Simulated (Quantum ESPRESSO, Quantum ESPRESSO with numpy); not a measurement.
## Carriers in ZnO (zincite)

Wanted: the gap, valleys, effective masses and constant-relaxation-time transport of ZnO (zincite).

Calculated with Quantum ESPRESSO 7.5; DFT PBEsol, scalar-relativistic, plane waves, GBRV ultrasoft pseudopotentials.

**What experiment says.**

For ZnO, wurtzite (polycrystalline, from oxalate precursor, 298 K), “Local structures of polar wurtzites Zn1-xMgxO studied by Raman and 67Zn/25Mg NMR spectroscopies and by total neutron scattering” (2008, arxiv:0808.0492) gives, by time-of-flight neutron powder diffraction: lattice constant a (a, Rietveld) 3.24945 ± 1e-05 Å; lattice constant c (c, Rietveld) 5.20574 ± 3e-05 Å.

“Band structure of ZnO from resonant x-ray emission spectroscopy” (2008, arxiv:0805.4641) quotes from earlier work for ZnO, wurtzite (bulk crystal): band gap (fundamental direct gap at Gamma, experimental literature value) 3.4 eV [Rounded literature value quoted in passing for comparison with theory; sample, method and …].

Most raw output is cut from this account.

## Step 1: The structure

It takes space group P6_3mc (No. 186, hexagonal). Conventional cell: a = 3.249 Å, b = 3.249 Å, c = 5.206 Å, α = 90.00°, β = 90.00°, γ = 120.00°. Nearest to Zn lie 4 O at 1.97 to 1.98 Å. Nearest to O lie 4 Zn at 1.97 to 1.98 Å. Farther neighbours and most contacts between anions are not listed.

## Step 2: A first look on a coarse mesh

A cheap first run: it tells metal from semiconductor and sets the mesh and the occupations of what follows.

The input, probe.in:

```
 &control
    calculation='scf',
    prefix='x',
    outdir='./tmp',
    pseudo_dir='./pseudo',
    tprnfor=.true.,
    tstress=.true.,
    verbosity='high',
 /
 &system
    ibrav=0,
    nat=4,
    ntyp=2,
    ecutwfc=45.0,
    ecutrho=270.0,
    occupations='smearing',
    smearing='gaussian',
    degauss=0.01,
 /
 &electrons
    conv_thr=1.0d-07,
    mixing_beta=0.7,
    electron_maxstep=100,
 /
ATOMIC_SPECIES
 Zn     65.3800  Zn.upf
 O      15.9990  O.upf
CELL_PARAMETERS angstrom
     3.249308000    0.000000000    0.000000000
    -1.624654000    2.813983273    0.000000000
     0.000000000    0.000000000    5.205709000
ATOMIC_POSITIONS crystal
 Zn     0.333333333   0.666666667   0.500000000
 Zn     0.666666667   0.333333333   0.000000000
 O      0.666666667   0.333333333   0.379010000
 O      0.333333333   0.666666667   0.879010000
K_POINTS automatic
 6 6 4 0 0 0
```

The run is started by

```bash
$ OMP_NUM_THREADS=1 mpirun -n 4 pw.x -nk 4 -in probe.in > probe.out
```

It took 5.5 s on 4 MPI ranks of Arm Neoverse V2, shared host; peak memory 0.08 GiB.

A gap read on the k-mesh alone can miss the band edges.

This step gave:

* free energy: -13429.8120 eV
* energy per atom: -3357.4530 eV
* volume per atom: 11.90 Å³
* pressure: -1.328 GPa
* gap on the ground-state mesh: 0.7177 eV

Force by atom:

| atom | x (eV/Å) | y (eV/Å) | z (eV/Å) | size |
| --- | --- | --- | --- | --- |
| Zn1 | 0.0000 | 0.0000 | -0.0647 | 0.0647 |
| Zn2 | 0.0000 | 0.0000 | -0.0647 | 0.0647 |
| O3 | 0.0000 | 0.0000 | 0.0647 | 0.0647 |
| O4 | 0.0000 | 0.0000 | 0.0647 | 0.0647 |

The cell starts stretched (-1.3 GPa), and the mesh shows a gap of 0.72 eV.

## Step 3: Relaxation

Band edges move by tens of meV for each per cent of volume, so cell and ions are relaxed before anything is read from the bands.

The input, relax.in:

```
 &control
    calculation='vc-relax',
    prefix='x',
    outdir='./tmp',
    pseudo_dir='./pseudo',
    tprnfor=.true.,
    tstress=.true.,
    forc_conv_thr=2.0d-05,
    etot_conv_thr=1.0d-07,
    nstep=40,
 /
 &system
    ibrav=0,
    nat=4,
    ntyp=2,
    ecutwfc=45.0,
    ecutrho=270.0,
    occupations='fixed',
    nbnd=28,
 /
 &electrons
    conv_thr=1.0d-11,
    mixing_beta=0.7,
    electron_maxstep=100,
 /
 &ions
 /
 &cell
    press_conv_thr=0.1,
 /
ATOMIC_SPECIES
 Zn     65.3800  Zn.upf
 O      15.9990  O.upf
CELL_PARAMETERS angstrom
     3.249308000    0.000000000    0.000000000
    -1.624654000    2.813983273    0.000000000
     0.000000000    0.000000000    5.205709000
ATOMIC_POSITIONS crystal
 Zn     0.333333333   0.666666667   0.500000000
 Zn     0.666666667   0.333333333   0.000000000
 O      0.666666667   0.333333333   0.379010000
 O      0.333333333   0.666666667   0.879010000
K_POINTS automatic
 9 9 6 0 0 0
```

The run is started by

```bash
$ OMP_NUM_THREADS=1 mpirun -n 4 pw.x -nk 4 -in relax.in > relax.out
```

Wall time 94 s (4 MPI ranks); peak memory 0.09 GiB; 6.2 min of CPU time.

The steps of the relaxation:

```
step  energy less that of the first step (eV)  largest force (eV/Å)  volume (Å³)
   1                                   0.0000                0.0645        47.60
   2                                  -0.0026                0.0227        47.28
   3                                  -0.0030                0.0061        47.13
   4                                  -0.0030                0.0080        47.14
   5                                  -0.0031                0.0091        47.15
   6                                  -0.0031                0.0086        47.16
   7                                  -0.0031                0.0054        47.17
   8                                  -0.0031                0.0019        47.16
   9                                  -0.0031                0.0001        47.15
  10                                  -0.0031                0.0000        47.15
  11                                  -0.0013                0.0000        47.15
```

```
conventional cell, symmetrised  before  after  change
                         a (Å)   3.249  3.231  -0.6 %
                         b (Å)   3.249  3.231  -0.6 %
                         c (Å)   5.206  5.216  +0.2 %
              volume (Å³/atom)   11.90  11.79  -0.9 %
```

Final coordinates:

```xyz
4
Lattice="3.2308 0.0000 0.0000 -1.6154 2.7980 0.0000 0.0000 0.0000 5.2160" Properties=species:S:1:pos:R:3 pbc="T T T"
Zn    0.0000    1.8653    2.6082
Zn    1.6154    0.9327    0.0003
O     1.6154    0.9327    1.9766
O     0.0000    1.8653    4.5846
```

Numbers from this step:

| Property | Result |
| --- | --- |
| free energy | -13429.8156 eV |
| energy per atom | -3357.4539 eV |
| volume per atom | 11.79 Å³ |
| pressure | 0.03133 GPa |
| gap on the ground-state mesh | 0.7216 eV |

The relaxation ends with a largest force of 1.1e-5 eV/Å.

## Step 4: Ground state

The self-consistent density of the unstrained cell, on which its band runs build.

The input, scf.in:

```
 &control
    calculation='scf',
    prefix='x',
    outdir='./tmp',
    pseudo_dir='./pseudo',
    tprnfor=.true.,
    tstress=.true.,
 /
 &system
    ibrav=0,
    nat=4,
    ntyp=2,
    ecutwfc=45.0,
    ecutrho=270.0,
    occupations='fixed',
    nbnd=28,
 /
 &electrons
    conv_thr=1.0d-12,
    mixing_beta=0.7,
    electron_maxstep=100,
 /
ATOMIC_SPECIES
 Zn     65.3800  Zn.upf
 O      15.9990  O.upf
CELL_PARAMETERS angstrom
     3.230825078    0.000000000    0.000000000
    -1.615412539    2.797976593    0.000000000
     0.000000000    0.000000000    5.215962323
ATOMIC_POSITIONS crystal
 Zn     0.333333333   0.666666667   0.500050309
 Zn     0.666666667   0.333333333   0.000050309
 O      0.666666667   0.333333333   0.378959691
 O      0.333333333   0.666666667   0.878959691
K_POINTS automatic
 9 9 6 0 0 0
```

The run is started by

```bash
$ OMP_NUM_THREADS=1 mpirun -n 4 pw.x -nk 4 -in scf.in > scf.out
```

Elapsed: 13 s, on 4 MPI ranks; peak memory 0.08 GiB.

This step gave:

```
pressure : 0.03033 GPa
```

At this level the gap is 0.72 eV on the k-mesh of the self-consistent run, which can miss the band edges.

## Step 5: Band mesh and path

A mesh of 18×18×8 points at fixed density shows where the extrema lie and feeds the interpolation.

nscf.in, as its differences from scf.in of step 4:

```diff
@@ -1,3 +1,4 @@
  &control
-    calculation='scf',
+  verbosity = 'high'
+    calculation='nscf',
     prefix='x',
@@ -5,6 +6,5 @@
     pseudo_dir='./pseudo',
-    tprnfor=.true.,
-    tstress=.true.,
  /
  &system
+  nbnd = 36
     ibrav=0,
@@ -15,5 +15,6 @@
     occupations='fixed',
-    nbnd=28,
  /
  &electrons
+  diago_full_acc = .true.
+  diago_thr_init = 1.0d-9
     conv_thr=1.0d-12,
@@ -35,2 +36,2 @@
 K_POINTS automatic
- 9 9 6 0 0 0
+ 18 18 8 0 0 0
```

The run is started by

```bash
$ OMP_NUM_THREADS=1 mpirun -n 4 pw.x -nk 4 -in nscf.in > nscf.out
```

It took 17 s on 4 MPI ranks; peak memory 0.08 GiB.

Numbers from this step:

```
gap on the band mesh : 0.7216 eV
```

## Step 6: Bands along a path

Eigenvalues along a path through the zone show the dispersion between the points of the mesh.

A path through the symmetry points, for the eye.

bands.in, as its differences from nscf.in of step 5:

```diff
@@ -2,3 +2,3 @@
   verbosity = 'high'
-    calculation='nscf',
+    calculation='bands',
     prefix='x',
@@ -35,3 +35,12 @@
  O      0.333333333   0.666666667   0.878959691
-K_POINTS automatic
- 18 18 8 0 0 0
+K_POINTS crystal
+ 75
+   0.000000000  0.000000000  0.000000000 1
+   0.062500000  0.000000000  0.000000000 1
+   0.125000000  0.000000000  0.000000000 1
+   0.187500000  0.000000000  0.000000000 1
+   0.250000000  0.000000000  0.000000000 1
+   0.312500000  0.000000000  0.000000000 1
+   0.375000000  0.000000000  0.000000000 1
+   0.437500000  0.000000000  0.000000000 1
+      [... 67 more points cut here ...]
```

The run is started by

```bash
$ OMP_NUM_THREADS=1 mpirun -n 4 pw.x -nk 4 -in bands.in > bands.out
```

Run time: 7.7 s. Hardware: 4 MPI ranks; peak memory 0.08 GiB; 30 s of CPU time.

The electronic bands at the labelled points (eV, zero at the Fermi or highest occupied level of the dense run; v1 is the highest filled band, c1 the lowest empty one):

```
    point     v4     v3     v2     v1    c1    c2
        Γ  -0.81  -0.10   0.00   0.00  0.72  5.18
  halfway  -1.73  -1.53  -0.53  -0.40  3.21  7.02
        M  -2.89  -2.32  -1.33  -0.86  5.75  6.75
  halfway  -3.24  -2.44  -1.58  -1.23  6.45  7.36
        K  -3.56  -1.97  -1.97  -1.77  7.51  7.70
  halfway  -2.32  -1.74  -0.67  -0.65  3.78  7.39
        Γ  -0.81  -0.10   0.00   0.00  0.72  5.18
  halfway  -0.69  -0.69  -0.12  -0.12  1.87  4.66
        A  -0.40  -0.40  -0.40  -0.40  3.40  3.40
  halfway  -1.36  -1.36  -0.95  -0.95  4.71  4.71
        L  -1.54  -1.54  -1.41  -1.41  5.61  5.61
  halfway  -2.18  -2.18  -1.32  -1.32  6.39  6.39
        H  -2.75  -2.75  -1.29  -1.29  7.89  7.89
  halfway  -1.45  -1.45  -1.24  -1.24  5.11  5.11
        A  -0.40  -0.40  -0.40  -0.40  3.40  3.40
jump to L  -1.54  -1.54  -1.41  -1.41  5.61  5.61
  halfway  -2.30  -2.07  -1.18  -1.05  5.42  6.39
        M  -2.89  -2.32  -1.33  -0.86  5.75  6.75
jump to H  -2.75  -2.75  -1.29  -1.29  7.89  7.89
  halfway  -3.46  -2.07  -1.62  -1.62  7.65  7.78
        K  -3.56  -1.97  -1.97  -1.77  7.51  7.70
```

The path shows a direct gap of 0.72 eV (valence top at Γ, conduction bottom at Γ).

## Step 7: Effective masses

The curvature is taken from levels at small steps around each extremum, in 13 directions and at two step lengths.

bands.in, as its differences from that of step 6:

```diff
@@ -36,11 +36,11 @@
 K_POINTS crystal
- 75
+ 106
    0.000000000  0.000000000  0.000000000 1
-   0.062500000  0.000000000  0.000000000 1
-   0.125000000  0.000000000  0.000000000 1
-   0.187500000  0.000000000  0.000000000 1
-   0.250000000  0.000000000  0.000000000 1
-   0.312500000  0.000000000  0.000000000 1
-   0.375000000  0.000000000  0.000000000 1
-   0.437500000  0.000000000  0.000000000 1
-      [... 67 more points cut here ...]
+   0.004113614 -0.002056807  0.000000000 1
+   0.000000000  0.003562494  0.000000000 1
+   0.000000000  0.000000000  0.006641169 1
+   0.002908765  0.001064682  0.000000000 1
+   0.002908765 -0.003973446  0.000000000 1
+   0.002908765 -0.001454382  0.004696016 1
+   0.002908765 -0.001454382 -0.004696016 1
+      [... 98 more points cut here ...]
```

Elapsed: 13 s, on 4 MPI ranks; peak memory 0.08 GiB.

Numbers from this step:

| Quantity | Value |
| --- | --- |
| gap | 0.7216 eV |
| least direct gap at the extrema | 0.7216 eV |

Principal masses from central differences at 0.008 and 0.03 1/Å; none where several bands meet, where no mass tensor could be fitted or where the gap at the point is too small for a parabola; 0.04 and 0.08 1/Å away from Γ, extrapolated to zero step, since the plane-wave count jumps with k. Band extrema:

| band | point | k1 | k2 | k3 | valleys in the zone | degeneracy | E - E_VBM (eV) | direct gap there (eV) | m1 (m_e) | m2 (m_e) | m3 (m_e) | DOS mass of one valley (m_e) | conductivity mass (m_e) | non-parabolicity (1/eV) |
| --- | --- | --- | --- | --- | --- | --- | --- | --- | --- | --- | --- | --- | --- | --- |
| conduction | Γ | 0 | 0 | 0 | 1 | 1 | 0.7216 | 0.7216 | 0.134 | 0.134 | 0.137 | 0.135 | 0.135 | - |
| valence | Γ | 0 | 0 | 0 | 1 | 2 | 0 | 0.7216 | - | - | - | - | - | - |

Cartesian directions of the cell. Directional masses, by row:

```csv
band,point,branch from the edge,offset from the edge (eV),m along 100 (m_e),m along 010 (m_e),m along 001 (m_e),m along 110 (m_e),m along 101 (m_e),m along 011 (m_e),m along 111 (m_e)
conduction,Γ,1,0,0.134,0.134,0.137,0.134,0.136,0.136,0.135
valence,Γ,1,0,2.57,2.58,2.85,2.57,2.7,2.71,2.66
valence,Γ,2,0,0.148,0.148,2.85,0.148,0.283,0.283,0.218
valence,Γ,3,0.0949,2.35,2.35,0.149,2.35,0.28,0.28,0.396
```

Band alignment, in eV, zero at the valence-band maximum:

```csv
,energy (eV)
conduction Γ,0.72
valence Γ,0.00
valence Γ,0.00
valence Γ,-0.10
```

The refined gap is 0.722 eV, within a few meV of the value on the ground-state mesh.

## Step 8: Transport from the interpolated bands

Boltzmann transport with one relaxation time: doping only moves the chemical potential, and τ drops out of the Seebeck and Hall coefficients.

This step: DFT PBEsol, scalar-relativistic, plane waves, GBRV ultrasoft pseudopotentials (Quantum ESPRESSO with numpy post-processing).

Numbers from this step:

- hole density-of-states mass at 300 K: 2.98 m_e, all valleys
- electron density-of-states mass at 300 K: 0.153 m_e, all valleys; rough where light
- gap used: 0.7216 eV

[end of part 1 of 2]

[Launcher and loader lines and one remark on files are left out of these logs.]

[Logs are printed without paths, hosts, clocks, repeated set-up lines and the standing remarks that a program may print on its own settings, such as how far it seeks lower states.]

[Hosts, paths, dates, database ids (printed as entryN), source tags and the programs' standing remarks are cut or masked in the printed files.]
